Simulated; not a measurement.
**Bands by layer and vacuum level of trilayer T-CdBr2**

How far below the vacuum do the levels of trilayer T-CdBr2 lie, and where along the normal do they sit? Spin–orbit coupling is left out of the bands unless a step names it.

Program: an electronic-structure code. Level of theory: DFT, LDA, plane-wave PAW, default files, scalar-relativistic, in the first sound run; inputs show where later runs differ. Results are calculated unless marked as measured.

Most raw output is cut from this account.

## (1) Set-up

The structure is trigonal, space group R-3m (No. 166). The conventional cell has a = 4.018 Å, b = 4.018 Å, c = 39.682 Å, α = 90.00°, β = 90.00°, γ = 120.00°. Nearest to Cd lie 6 Br at 2.80 Å. Nearest to Br lie 3 Cd at 2.80 Å. Nearest to Br lie 3 Cd at 2.80 Å. Farther neighbours and most contacts between anions are not listed.

## (2) The crystal that the slab is cut from

The crystal itself, as given and without relaxation, is the reference for what the surface changes.

File input.yaml:

```yaml
crystal:
  lattice:
    - [2.0092495151, 1.1600407484, 13.2274039252]
    - [-2.0092495151, 1.1600407484, 13.2274039252]
    - [0.0, -2.3200814968, 13.2274039252]
  atoms:
    - { symbol: Cd, position: [0.5, 0.5, 0.5] }
    - { symbol: Cd, position: [0.0, 0.0, 0.0] }
    - { symbol: Br, position: [0.37274338, 0.37274338, 0.37274338] }
    - { symbol: Br, position: [0.62725662, 0.62725662, 0.62725662] }
    - { symbol: Br, position: [0.79392448, 0.79392448, 0.79392448] }
    - { symbol: Br, position: [0.20607552, 0.20607552, 0.20607552] }
kpoints:
  mp_grid: { grid: [8, 8, 8] }
scf:
  occupations: { method: fermi_dirac, width: 0.02 }
  n_extra_bands: 12
hamiltonian:
  xc: lda
  pseudopotentials: { kind: paw }
output:
  forces: true
  stress: true
  efg: { contact_densities: true }
  dos:
    projected: true
    de: 0.05
    e_range: [-30, 12]
    nscf_kmesh: { grid: [12, 12, 12] }
```

Launch:

```console
> dft run input.yaml --threads 2 --pin off --max-ram 6144MiB --backend cpu --events-out ev --progress --plain --runs-dir out
```

Run time: 44 s. Hardware: 2 threads of Arm Neoverse V1, shared host; peak memory 0.86 GiB; 88 s of CPU time.

This step gave:

```
free energy                                    : -27015.9729 eV
Fermi energy                                   : 4.468 eV
symmetry operations                            : 12
pressure                                       : -2.971 GPa
gap on the k-mesh                              : 2.584 eV
zero of energy                                 : valence-band maximum
share of occupied states in no projected shell : 0.008 of the occupied states in the window
```

The spectra weight each projected shell by its atomic cross section (Dirac–Hartree–Slater) and angular factor, for unpolarised light with the analyser at 54.7° from the beam. Broadening, on top of any smearing of the DOS itself: a Gaussian of 0.2 eV and a Lorentzian of 0.1 eV plus 0.08 times the binding energy (full widths), Fermi edge at 20 K. Curves are cut 10 eV under the photon energy, above any shell that the free atom's threshold puts out of reach, or at the lower edge of the window: 11.2 eV at 21.2 eV, 15.2 eV at 100 eV, 15.2 eV at 1486.7 eV, 15.2 eV at 2984.3 eV and 15.2 eV at 9251.7 eV. Dipole terms alone, which is rough above 3 keV; no background, satellites or final-state effects.

How the area divides among the shells (%):

| shell | 21.2 eV | 100 eV | 1486.7 eV | 2984.3 eV | 9251.7 eV |
| --- | --- | --- | --- | --- | --- |
| Cd 5s | 0.0 | 1.0 | 0.7 | 1.2 | 3.2 |
| Cd 4d | 21.4 | 57.0 | 63.3 | 50.9 | 24.9 |
| Br 4s | 0.0 | 18.5 | 12.1 | 19.8 | 43.6 |
| Br 4p | 78.5 | 23.5 | 23.9 | 28.1 | 28.2 |

## (3) Relaxation

System of this step: CdBr2. The cell holds 9 atoms: 6 Br and 3 Cd. Its edges and angles: a = 4.018 Å, b = 4.018 Å, c = 31.355 Å, α = 90.0°, β = 90.0°, γ = 120.0°. It derives from CdBr2. How the cell was made: sheets cut from a layered crystal; 3 sheets. Regions: L1, 1 atom (1 Br); L2, 1 atom (1 Cd); L3, 1 atom (1 Br); mid, 1 atom (1 Cd); rest, 5 atoms (4 Br and 1 Cd). Vacuum lies along c.

The cut or typed positions aren't at rest, and spectra shift with geometry, so the relaxation comes first. A dispersion term is on, which sets the spacing of the sheets. Its parameters are those fitted for PBE, a rough choice beside LDA, which binds strongly by itself.

File input.yaml:

```yaml
crystal:
  lattice:
    - [4.01849903, 0.0, 0.0]
    - [-2.009249515, 3.480122245, 0.0]
    - [0.0, 0.0, 31.3550648528]
  atoms:
    - { symbol: Br, position: [0.666666667, 0.333333333, 0.760804194] }
    - { symbol: Cd, position: [0.0, 0.0, 0.710929303] }
    - { symbol: Br, position: [0.333333333, 0.666666667, 0.661054411] }
    - { symbol: Br, position: [0.0, 0.0, 0.549876402] }
    - { symbol: Cd, position: [0.666666667, 0.333333333, 0.5] }
    - { symbol: Br, position: [0.333333333, 0.666666667, 0.450123598] }
    - { symbol: Br, position: [0.0, 0.0, 0.338945589] }
    - { symbol: Cd, position: [0.333333333, 0.666666667, 0.289070697] }
    - { symbol: Br, position: [0.666666667, 0.333333333, 0.239195806] }
kpoints:
  mp_grid: { grid: [6, 6, 1] }
scf:
  occupations: { method: fermi_dirac, width: 0.02 }
  n_extra_bands: 9
hamiltonian:
  xc: lda
  pseudopotentials: { kind: paw }
  dispersion: d3bj
output:
  forces: true
  write_potential: true
  volumetric_format: []
relax:
  f_tol: 0.03
  max_steps: 45
  cell: { fix: [c, alpha, beta] }
```

Wall time 40 s (2 threads); peak memory 0.66 GiB.

Step by step:

| step | energy less that of the first step (eV) | largest force component (eV/Å) | pressure (GPa) | volume (Å³) |
| --- | --- | --- | --- | --- |
| 1 | 0.0000 | 0.4895 | -2.63 | 438.50 |
| 2 | -0.4145 | 0.3652 | 0.28 | 399.15 |
| 3 | -0.4844 | 0.1888 | -0.47 | 390.25 |
| 4 | -0.5433 | 0.0539 | -0.17 | 393.52 |
| 5 | -0.5771 | 0.0322 | -0.08 | 398.67 |
| 6 | -0.5795 | 0.0998 | 0.12 | 399.55 |
| 7 | -0.5860 | 0.0046 | 0.02 | 401.92 |
| 8* | -0.5817 | 0.0045 | 0.02 | 401.92 |

Relaxation steps marked * repeat the geometry before them on a plane-wave basis chosen anew for their cell, so energy and pressure can jump there.

The run keeps the 12 symmetry operations that it works with, so distortions that break them were not tested.

| cell as run | before | after | change |
| --- | --- | --- | --- |
| a (Å) | 4.018 | 3.847 | -4.3 % |
| b (Å) | 4.018 | 3.847 | -4.3 % |

The atoms that moved most (Å, along periodic axes as changes of fractional coordinates times the final cell, across vacuum about the mean position):

| atom | dx | dy | dz | length |
| --- | --- | --- | --- | --- |
| Br1 | 0.000 | 0.000 | -0.753 | 0.753 |
| Br9 | 0.000 | 0.000 | 0.753 | 0.753 |
| Cd2 | 0.000 | 0.000 | -0.752 | 0.752 |
| Cd8 | 0.000 | 0.000 | 0.752 | 0.752 |
| Br7 | 0.000 | 0.000 | 0.746 | 0.746 |
| Br3 | 0.000 | 0.000 | -0.746 | 0.746 |
| Br6 | 0.000 | 0.000 | 0.009 | 0.009 |
| Br4 | 0.000 | 0.000 | -0.009 | 0.009 |

This step gave:

- free energy: -40526.6205 eV
- Fermi energy: 1.602 eV
- pressure: 0.01775 GPa
- gap on the k-mesh: 2.886 eV
- ionisation potential, upper face: 7.112 eV
- upper vacuum level less the lowest empty level (Kohn–Sham affinity): 4.226 eV
- ionisation potential, lower face: 7.112 eV

Moves this large partly reflect the lattice, which isn't this functional's own: the parent crystal stands at -3.0 GPa.

## (4) Bands by layer

The main run: bands along the zone's path, each state's share in the top and middle regions, the DOS and the planar potential.

File input.yaml:

```yaml
crystal:
  lattice:
    - [3.8472378157, 0.0, 0.0]
    - [-1.9236189078, 3.3318056828, 0.0]
    - [0.0, 0.0, 31.3550648528]
  atoms:
    - { symbol: Br, position: [0.6666666667, 0.3333333333, 0.7367858468] }
    - { symbol: Cd, position: [0.0, 0.0, 0.6869333773] }
    - { symbol: Br, position: [0.3333333333, 0.6666666667, 0.63726099] }
    - { symbol: Br, position: [0.0, 0.0, 0.5495757047] }
    - { symbol: Cd, position: [0.6666666667, 0.3333333333, 0.5] }
    - { symbol: Br, position: [0.3333333333, 0.6666666667, 0.4504242953] }
    - { symbol: Br, position: [0.0, 0.0, 0.36273901] }
    - { symbol: Cd, position: [0.3333333333, 0.6666666667, 0.3130666227] }
    - { symbol: Br, position: [0.6666666667, 0.3333333333, 0.2632141532] }
kpoints:
  mp_grid: { grid: [12, 12, 1] }
scf:
  occupations: { method: fermi_dirac, width: 0.02 }
  n_extra_bands: 13
hamiltonian:
  xc: lda
  pseudopotentials: { kind: paw }
output:
  forces: true
  write_potential: true
  volumetric_format: []
  efg: { contact_densities: true }
  dos:
    projected: true
    de: 0.05
    e_range: [-30, 12]
    method: { smearing: { sigma: 0.12, scheme: gaussian } }
  eigenstates:
    kpoints:
      - [0.33333333, 0.33333333, 0.0]
      - [0.31666667, 0.31666667, 0.0]
      - [0.3, 0.3, 0.0]
      - [0.28333333, 0.28333333, 0.0]
      - [0.26666667, 0.26666667, 0.0]
      - [0.25, 0.25, 0.0]
      # [... 40 more points ...]
      - [0.36666667, 0.26666667, 0.0]
      - [0.35, 0.3, 0.0]
    e_range: [-8.0, 6.0]
    unfold:
      supercell_matrix: [[1, 0, 0], [0, 1, 0], [0, 0, 1]]
      layers:
        axis: 3
        edges: [0.135643, 0.337903, 0.425311, 0.574689, 0.662097, 0.864356]
```

Elapsed: 49 s, on 2 threads; peak memory 1.1 GiB; 98 s of CPU time.

Numbers from this step:

```yaml
free_energy: -40524.0392 eV
fermi_energy: 1.611 eV
gap_on_the_k_mesh: 2.887 eV
share_of_occupied_states_in_no_projected_shell: 0.0086 of the occupied states in the window
ionisation_potential_upper_face: 7.114 eV
upper_vacuum_level_less_the_lowest_empty_level_kohn_sham_affinity: 4.227 eV
ionisation_potential_lower_face: 7.114 eV
```

A(k,E), total over k along the path and E. Zero: valence-band maximum.

Ten even steps from '0' (0.1 eV⁻¹) to '9' (9.6 eV⁻¹), each cell a mean:
```
112233344211111111100000013221
000000001310001333233322321000
000000000023233100000111100000
111111110001110001000000000011
333222223211111233332111123333
000000000121111100011233221000
000000000001110000000000000000
000000000000000000000000000000
000000000000000000000000000000
000000000000000000000000000000
000000000000100000000000000000
111222334567886544444333322111
554444567799999864444455555555
222345556753334677653222112222
123443455321112234445566665321
765545421000000012322111124567
554432100000100000123311123455
122222333222222233322333332211
333222111111111111122333333333
000000000000000000000000000000
000000000000000000000000000000
000000000000000000000000000000
```
Columns: k along the path (Å⁻¹) from 0 to 2.58; rows upwards: E (eV) from -6.23 to 6.80.

A(k,E), top over k along the path and E. Zero: valence-band maximum.

Values in eV⁻¹, 12 rows by 16 columns, each cell a mean:
```
0.28 0.33 0.45 0.65 0.85 0.47 0.32 0.34 0.62 0.53 0.43 0.40 0.39 0.50 0.45 0.29
0.10 0.10 0.12 0.13 0.11 0.35 0.45 0.44 0.20 0.16 0.18 0.20 0.22 0.11 0.07 0.10
0.51 0.51 0.49 0.48 0.51 0.42 0.29 0.35 0.50 0.52 0.52 0.43 0.33 0.45 0.53 0.51
0.03 0.03 0.03 0.03 0.05 0.19 0.35 0.28 0.09 0.04 0.07 0.18 0.28 0.14 0.05 0.03
0.02 0.02 0.02 0.03 0.03 0.04 0.05 0.05 0.03 0.03 0.03 0.03 0.03 0.03 0.02 0.02
0.04 0.05 0.06 0.06 0.08 0.11 0.15 0.13 0.10 0.08 0.07 0.07 0.07 0.06 0.05 0.04
0.65 0.63 0.61 0.77 1.02 1.40 1.68 1.58 1.11 0.81 0.81 0.86 0.88 0.85 0.72 0.66
0.50 0.75 1.00 1.07 1.25 0.93 0.58 0.72 1.19 1.26 1.02 0.90 0.83 0.75 0.59 0.50
1.29 1.05 0.88 0.69 0.23 0.13 0.13 0.13 0.17 0.43 0.60 0.41 0.39 0.53 0.93 1.27
0.59 0.60 0.54 0.51 0.51 0.50 0.49 0.49 0.50 0.51 0.57 0.75 0.76 0.77 0.74 0.60
0.18 0.18 0.13 0.08 0.07 0.07 0.08 0.08 0.07 0.08 0.12 0.22 0.29 0.27 0.22 0.18
0.02 0.02 0.02 0.02 0.02 0.01 0.01 0.01 0.01 0.02 0.02 0.02 0.02 0.02 0.02 0.02
```
Columns: k along the path (Å⁻¹) from 0 to 2.58; rows upwards: E (eV) from -6.23 to 6.80.

A(k,E), middle over k along the path and E. Zero: valence-band maximum.

Values in eV⁻¹, 12 rows by 16 columns, each cell a mean:
```
0.30 0.39 0.48 0.55 0.77 0.29 0.06 0.10 0.60 0.66 0.52 0.41 0.38 0.57 0.55 0.31
0.10 0.11 0.15 0.16 0.15 0.58 0.77 0.74 0.30 0.19 0.29 0.38 0.42 0.21 0.09 0.09
0.67 0.67 0.64 0.64 0.68 0.52 0.45 0.46 0.64 0.68 0.67 0.58 0.52 0.63 0.69 0.67
0.05 0.05 0.05 0.05 0.06 0.25 0.34 0.32 0.12 0.06 0.09 0.20 0.27 0.15 0.06 0.05
0.03 0.03 0.03 0.04 0.04 0.06 0.08 0.07 0.05 0.04 0.04 0.04 0.04 0.04 0.03 0.03
0.07 0.08 0.09 0.12 0.14 0.18 0.23 0.20 0.16 0.14 0.12 0.11 0.11 0.09 0.08 0.07
0.88 0.96 0.97 1.20 1.64 2.31 2.76 2.56 1.84 1.38 1.28 1.28 1.29 1.20 0.99 0.88
0.68 0.91 1.30 1.45 1.64 1.33 0.87 1.08 1.66 1.62 1.36 1.20 1.07 0.96 0.84 0.69
1.73 1.43 1.28 1.14 0.56 0.21 0.19 0.19 0.34 0.80 0.91 0.68 0.71 0.93 1.33 1.70
1.05 1.03 0.86 0.71 0.65 0.59 0.54 0.56 0.62 0.69 0.84 1.05 1.02 1.04 1.10 1.07
0.34 0.34 0.25 0.15 0.12 0.14 0.16 0.15 0.13 0.13 0.24 0.43 0.55 0.52 0.42 0.35
0.04 0.03 0.03 0.03 0.02 0.02 0.02 0.02 0.02 0.02 0.03 0.04 0.04 0.04 0.04 0.04
```
Columns: k along the path (Å⁻¹) from 0 to 2.58; rows upwards: E (eV) from -6.23 to 6.80.

Peaks of A(k,E) at the labelled points: for each region the eleven nearest the zero at most, each over 6 % of that point's highest, and the highest may be left out; weight and spread sum the levels within three half widths or 0.3 eV, so near peaks share levels. Peaks of the spectral function, the first 40 of 73 rows:

| point | weight on | E (eV) | A (1/eV) | weight near the peak | rms spread of levels (eV) |
| --- | --- | --- | --- | --- | --- |
| K | total | -4.01 | 6.575 | 3 | 0.016 |
| K | total | -2.91 | 7.314 | 6 | 0.161 |
| K | total | -2.63 | 8.807 | 9 | 0.264 |
| K | total | -2.31 | 7.998 | 6 | 0.166 |
| K | total | -0.99 | 5.561 | 4 | 0.15 |
| K | total | -0.71 | 5.875 | 6 | 0.261 |
| K | total | -0.37 | 5.29 | 4 | 0.17 |
| K | total | 4.37 | 5.851 | 3 | 0.048 |
| K | top | -3.99 | 1.315 | 0.596 | 0.002 |
| K | top | -2.63 | 2.225 | 1.848 | 0.236 |
| K | top | -2.31 | 1.592 | 1.422 | 0.162 |
| K | top | -0.71 | 1.676 | 1.243 | 0.213 |
| K | top | 4.39 | 1.485 | 0.699 | 0.013 |
| K | middle | -4.03 | 2.175 | 0.986 | 0.007 |
| K | middle | -2.97 | 2.789 | 1.533 | 0.127 |
| K | middle | -2.31 | 2.829 | 1.43 | 0.116 |
| K | middle | -1.01 | 1.709 | 0.756 | 0.061 |
| K | middle | -0.37 | 2.033 | 0.929 | 0.058 |
| K | middle | 4.29 | 1.855 | 0.881 | 0.02 |
| Γ | total | -4.03 | 2.642 | 2 | 0.167 |
| Γ | total | -3.71 | 2.819 | 3 | 0.302 |
| Γ | total | -3.31 | 2.576 | 2 | 0.203 |
| Γ | total | -1.81 | 2.602 | 1 | 0 |
| Γ | total | -0.63 | 11.85 | 9 | 0.206 |
| Γ | total | -0.09 | 11.64 | 7 | 0.142 |
| Γ | total | 2.89 | 2.398 | 1 | 0 |
| Γ | total | 3.45 | 2.474 | 1 | 0 |
| Γ | total | 4.11 | 2.436 | 1 | 0 |
| Γ | total | 5.13 | 6.185 | 3 | 0.034 |
| Γ | total | 6.83 | 3.904 | 2 | 0.049 |
| Γ | top | -3.71 | 0.787 | 0.677 | 0.268 |
| Γ | top | -3.31 | 0.617 | 0.551 | 0.201 |
| Γ | top | -1.81 | 0.511 | 0.196 | 0 |
| Γ | top | -1.09 | 0.889 | 0.839 | 0.208 |
| Γ | top | -0.59 | 2.078 | 1.502 | 0.202 |
| Γ | top | -0.09 | 2.521 | 1.432 | 0.124 |
| Γ | top | 2.89 | 0.474 | 0.189 | 0 |
| Γ | top | 3.45 | 0.765 | 0.328 | 0 |
| Γ | top | 4.11 | 0.485 | 0.194 | 0 |
| Γ | top | 5.13 | 1.127 | 0.542 | 0.033 |

The DOS has structure finer than the step of the table below, so its rows give means over 1 eV, whole bins alone (the curve runs from -16.2 to 7.69 eV). Peaks (eV: height): total -13.6: 29.7, -6.9: 60.2, -4.0: 12.8, -0.2: 15.9; Br 4p -4.0: 8.24, -1.8: 11.4, -0.8: 12.9, -0.2: 15.0; Cd 4d -6.9: 57.7; Cd 5s -14.0: 0.770, -4.0: 3.60, 4.3: 5.47; Cd 5p* 6.0: 5.20, 6.9: 5.73, 7.5: 9.33.

* holds the states left over by the projection beside any projected weight of its own. The DOS by E, zero at the valence-band maximum; means over each step; values in states/eV/cell:

| E (eV) | total | Br 4p | Cd 4d | Cd 5s | Cd 5p* | Br 4s |
| --- | --- | --- | --- | --- | --- | --- |
| -15 | 0.0239 | 7.8e-5 | 0 | 0.00528 | 0 | 0.0186 |
| -14 | 10.9 | 0.0779 | 0.209 | 0.508 | 0.00273 | 10.1 |
| -13 | 1.07 | 0.00582 | 0.0292 | 0.00583 | 2.6e-4 | 1.02 |
| -12 | 0 | 0 | 0 | 0 | 0 | 0 |
| -11 | 0 | 0 | 0 | 0 | 0 | 0 |
| -10 | 0 | 0 | 0 | 0 | 0 | 0 |
| -9 | 0 | 0 | 0 | 0 | 0 | 0 |
| -8 | 0.00606 | 3.7e-4 | 0.00567 | 0 | 1.0e-5 | 0 |
| -7 | 30.0 | 1.12 | 28.5 | 0.0464 | 0.0354 | 0.222 |
| -6 | 0.0342 | 5.2e-4 | 0.0331 | 1.2e-5 | 1.7e-5 | 5.3e-4 |
| -5 | 4.6e-4 | 3.0e-4 | 0 | 1.2e-4 | 0 | 0 |
| -4 | 5.92 | 3.82 | 0.230 | 1.58 | 0.0364 | 0.261 |
| -3 | 4.76 | 4.36 | 0.119 | 0.0941 | 0.143 | 0.0500 |
| -2 | 8.92 | 8.40 | 0.150 | 0.0594 | 0.272 | 0.0448 |
| -1 | 9.43 | 8.91 | 0.315 | 0.0295 | 0.156 | 0.0210 |
| 0 | 6.96 | 6.55 | 0.340 | 0.0121 | 0.0501 | 0.00703 |
| 1 | 0 | 0 | 0 | 0 | 0 | 0 |
| 2 | 0 | 0 | 0 | 0 | 0 | 0 |
| 3 | 0.190 | 0.0539 | 1.9e-4 | 0.105 | 0.0135 | 0.0177 |
| 4 | 5.41 | 1.78 | 0.00449 | 2.93 | 0.513 | 0.187 |
| 5 | 0.642 | 0.142 | 3.2e-4 | 0.211 | 0.274 | 0.0147 |
| 6 | 3.74 | 0.109 | 9.5e-4 | 0.0798 | 3.54 | 0.0100 |
| 7 | 5.61 | 0.139 | 0.00145 | 0.0434 | 5.42 | 0.00461 |

Sums over each group's atoms; a table of it gives point samples, which can step over narrow peaks. Table of DOS of the group by E, zero at the valence-band maximum; 7 of 12 lines; values in states/eV:

| E (eV) | other layers: Br 4p | layer 2: Cd 4d | other layers: Cd 4d | middle: Cd 4d | layer 1: Br 4p | layer 3: Br 4p | middle: Cd 5s |
| --- | --- | --- | --- | --- | --- | --- | --- |
| -15 | 0 | 0 | 0 | 0 | 0 | 0 | 0 |
| -14 | 0.0501 | 0.0171 | 0.0171 | 0.0288 | 0.00744 | 0.0143 | 0.233 |
| -13 | 0 | 0 | 0 | 0 | 0 | 0 | 0 |
| -12 | 0 | 0 | 0 | 0 | 0 | 0 | 0 |
| -11 | 0 | 0 | 0 | 0 | 0 | 0 | 0 |
| -10 | 0 | 0 | 0 | 0 | 0 | 0 | 0 |
| -9 | 0 | 0 | 0 | 0 | 0 | 0 | 0 |
| -8 | 0 | 0 | 0 | 0 | 0 | 0 | 0 |
| -7 | 1.39 | 16.7 | 16.7 | 16.6 | 0.333 | 0.356 | 0.0350 |
| -6 | 0 | 0 | 0 | 0 | 0 | 0 | 0 |
| -5 | 0 | 0 | 0 | 0 | 0 | 0 | 0 |
| -4 | 4.87 | 0.145 | 0.145 | 0.161 | 0.955 | 1.34 | 1.04 |
| -3 | 3.44 | 0.0429 | 0.0429 | 0.0582 | 0.754 | 0.881 | 0.0132 |
| -2 | 5.67 | 0.0461 | 0.0461 | 0.0503 | 1.39 | 1.40 | 0.0228 |
| -1 | 5.27 | 0.0896 | 0.0896 | 0.0949 | 1.61 | 1.21 | 0.00993 |
| 0 | 3.98 | 0.0839 | 0.0839 | 0.120 | 0.689 | 0.948 | 0.00266 |
| 1 | 0 | 0 | 0 | 0 | 0 | 0 | 0 |
| 2 | 0 | 0 | 0 | 0 | 0 | 0 | 0 |
| 3 | 0.0139 | 0 | 0 | 2.1e-5 | 0.00381 | 0.00209 | 0.0175 |
| 4 | 1.20 | 0.00155 | 0.00155 | 0.00186 | 0.304 | 0.295 | 1.02 |
| 5 | 0.00114 | 0 | 0 | 0 | 1.1e-4 | 3.1e-4 | 9.6e-4 |
| 6 | 0.0916 | 3.7e-4 | 3.7e-4 | 6.2e-4 | 0.0242 | 0.0245 | 0.0373 |
| 7 | 0.0679 | 3.6e-4 | 3.6e-4 | 3.2e-4 | 0.0243 | 0.0187 | 0.00933 |

This run's widths, added to any smearing of the DOS itself: Gaussian 0.35 eV, Lorentzian 0.1 eV plus 0.05 an eV of depth. Table of intensity by binding energy, zero at the valence-band maximum; values in % of the maximum within 13 eV:

| binding energy (eV) | 21.2 eV | 60 eV | 600 eV | 1486.7 eV | 8047.8 eV |
| --- | --- | --- | --- | --- | --- |
| -1 | 1.68 | 0.176 | 0.346 | 0.430 | 0.963 |
| 0 | 52.9 | 1.95 | 7.43 | 10.1 | 24.3 |
| 1 | 76.0 | 2.42 | 9.85 | 13.3 | 32.2 |
| 2 | 69.4 | 1.80 | 8.82 | 12.2 | 30.9 |
| 3 | 38.3 | 1.47 | 5.45 | 7.42 | 19.0 |
| 4 | 37.0 | 2.49 | 6.96 | 9.48 | 31.8 |
| 5 | 3.39 | 2.18 | 2.47 | 2.63 | 4.05 |
| 6 | 5.66 | 9.65 | 9.74 | 9.79 | 10.4 |
| 7 | 51.9 | 98.3 | 98.4 | 98.5 | 98.5 |
| 8 | 4.58 | 8.05 | 8.16 | 8.22 | 8.90 |
| 9 | 1.21 | 1.95 | 2.04 | 2.10 | 3.07 |
| 10 | 0.589 | 0.893 | 1.01 | 1.11 | 2.61 |
| 11 | 0.361 | 0.550 | 0.746 | 0.919 | 3.68 |
| 12 | - | 0.476 | 0.944 | 1.36 | 8.16 |
| 13 | - | 1.09 | 3.46 | 5.60 | 40.4 |
| 14 | - | 2.01 | 7.65 | 12.8 | 96.0 |
| 15 | - | 0.405 | 1.31 | 2.14 | 15.5 |
| 16 | - | 0.187 | 0.465 | 0.716 | 4.78 |

Maxima picked by a test of local sharpness, so broad peaks and shoulders can be missing; peaks within 0.45 eV of a curve's cut are left out. Valence peaks, by row:

| photon energy (eV) | binding energy (eV) | height (% of the maximum within 13 eV) | main shell | its share (%) |
| --- | --- | --- | --- | --- |
| 21.2 | 6.982 | 52.43 | Cd 4d | 82.68 |
| 21.2 | 3.882 | 38.64 | Br 4p | 97.84 |
| 21.2 | 3.032 | 38.45 | Br 4p | 98.72 |
| 21.2 | 1.732 | 78.2 | Br 4p | 99.38 |
| 21.2 | 0.3824 | 100 | Br 4p | 98.89 |
| 60 | 6.932 | 100 | Cd 4d | 99.82 |
| 600 | 13.68 | 9.736 | Br 4s | 90.44 |
| 600 | 6.932 | 100 | Cd 4d | 98.69 |
| 600 | 3.932 | 7.139 | Br 4p | 60.56 |
| 600 | 1.732 | 9.718 | Br 4p | 90.1 |
| 600 | 0.3324 | 13.68 | Br 4p | 81.94 |
| 1487 | 13.68 | 16.13 | Br 4s | 93.67 |
| 1487 | 6.932 | 100 | Cd 4d | 98.03 |
| 1487 | 3.932 | 9.751 | Br 4p | 63.62 |
| 1487 | 1.732 | 13.4 | Br 4p | 92.16 |
| 1487 | 0.3324 | 18.45 | Br 4p | 86.49 |
| 8048 | 13.68 | 120.2 | Br 4s | 97.97 |
| 8048 | 6.932 | 100 | Cd 4d | 92.03 |
| 8048 | 3.932 | 32.98 | Br 4p | 48.55 |
| 8048 | 1.732 | 33.89 | Br 4p | 92.99 |
| 8048 | 0.3324 | 43.93 | Br 4p | 93.31 |

The planar mean, electrostatic potential oscillates, so the rows of the table below give means over windows of 2 Å about each position, cut where the curve ends. Its maxima inside the range that stand out by 2 % of the span (Å: eV): 9.1: -1.54, 10.5: -1.68, 12.8: 5.99, 15.0: -1.63, 16.4: -1.63, 18.6: 5.99, 20.9: -1.68, 22.2: -1.54. Its minima: 8.3: -7.26, 9.9: -3.63, 11.3: -7.34, 14.2: -7.28, 15.7: -3.67, 17.1: -7.28, 20.0: -7.34, 21.5: -3.63, 23.1: -7.26.

From the valence-band maximum. The planar mean, electrostatic potential by z; means over each step:

z (Å), planar mean, electrostatic potential (eV) and a bar from the least value:
```
        0       7.11 ##############################
        2       7.11 ##############################
        4       7.11 ##############################
        6       6.98 ##############################
        8      -1.81 ####
       10      -2.74 ##
       12      -0.17 #########
       14      -2.41 ###
       16      -3.07 #
       18       0.64 ###########
       20      -2.92 #
       22      -3.35 
       24       1.88 ###############
       26       7.10 ##############################
       28       7.11 ##############################
       30       7.11 ##############################
```

[end of part 1 of 2]

[Logs are printed without paths, hosts, clocks, repeated set-up lines and the standing remarks that a program may print on its own settings, such as how far it seeks lower states.]

[Hosts, paths, dates, database ids (printed as entryN), source tags and the programs' standing remarks are cut or masked in the printed files.]

[Maps of the electrostatic potential energy from the program leave out the sawtooth potential of an applied field or a dipole correction, so their vacuum need not be flat; work functions include it.]
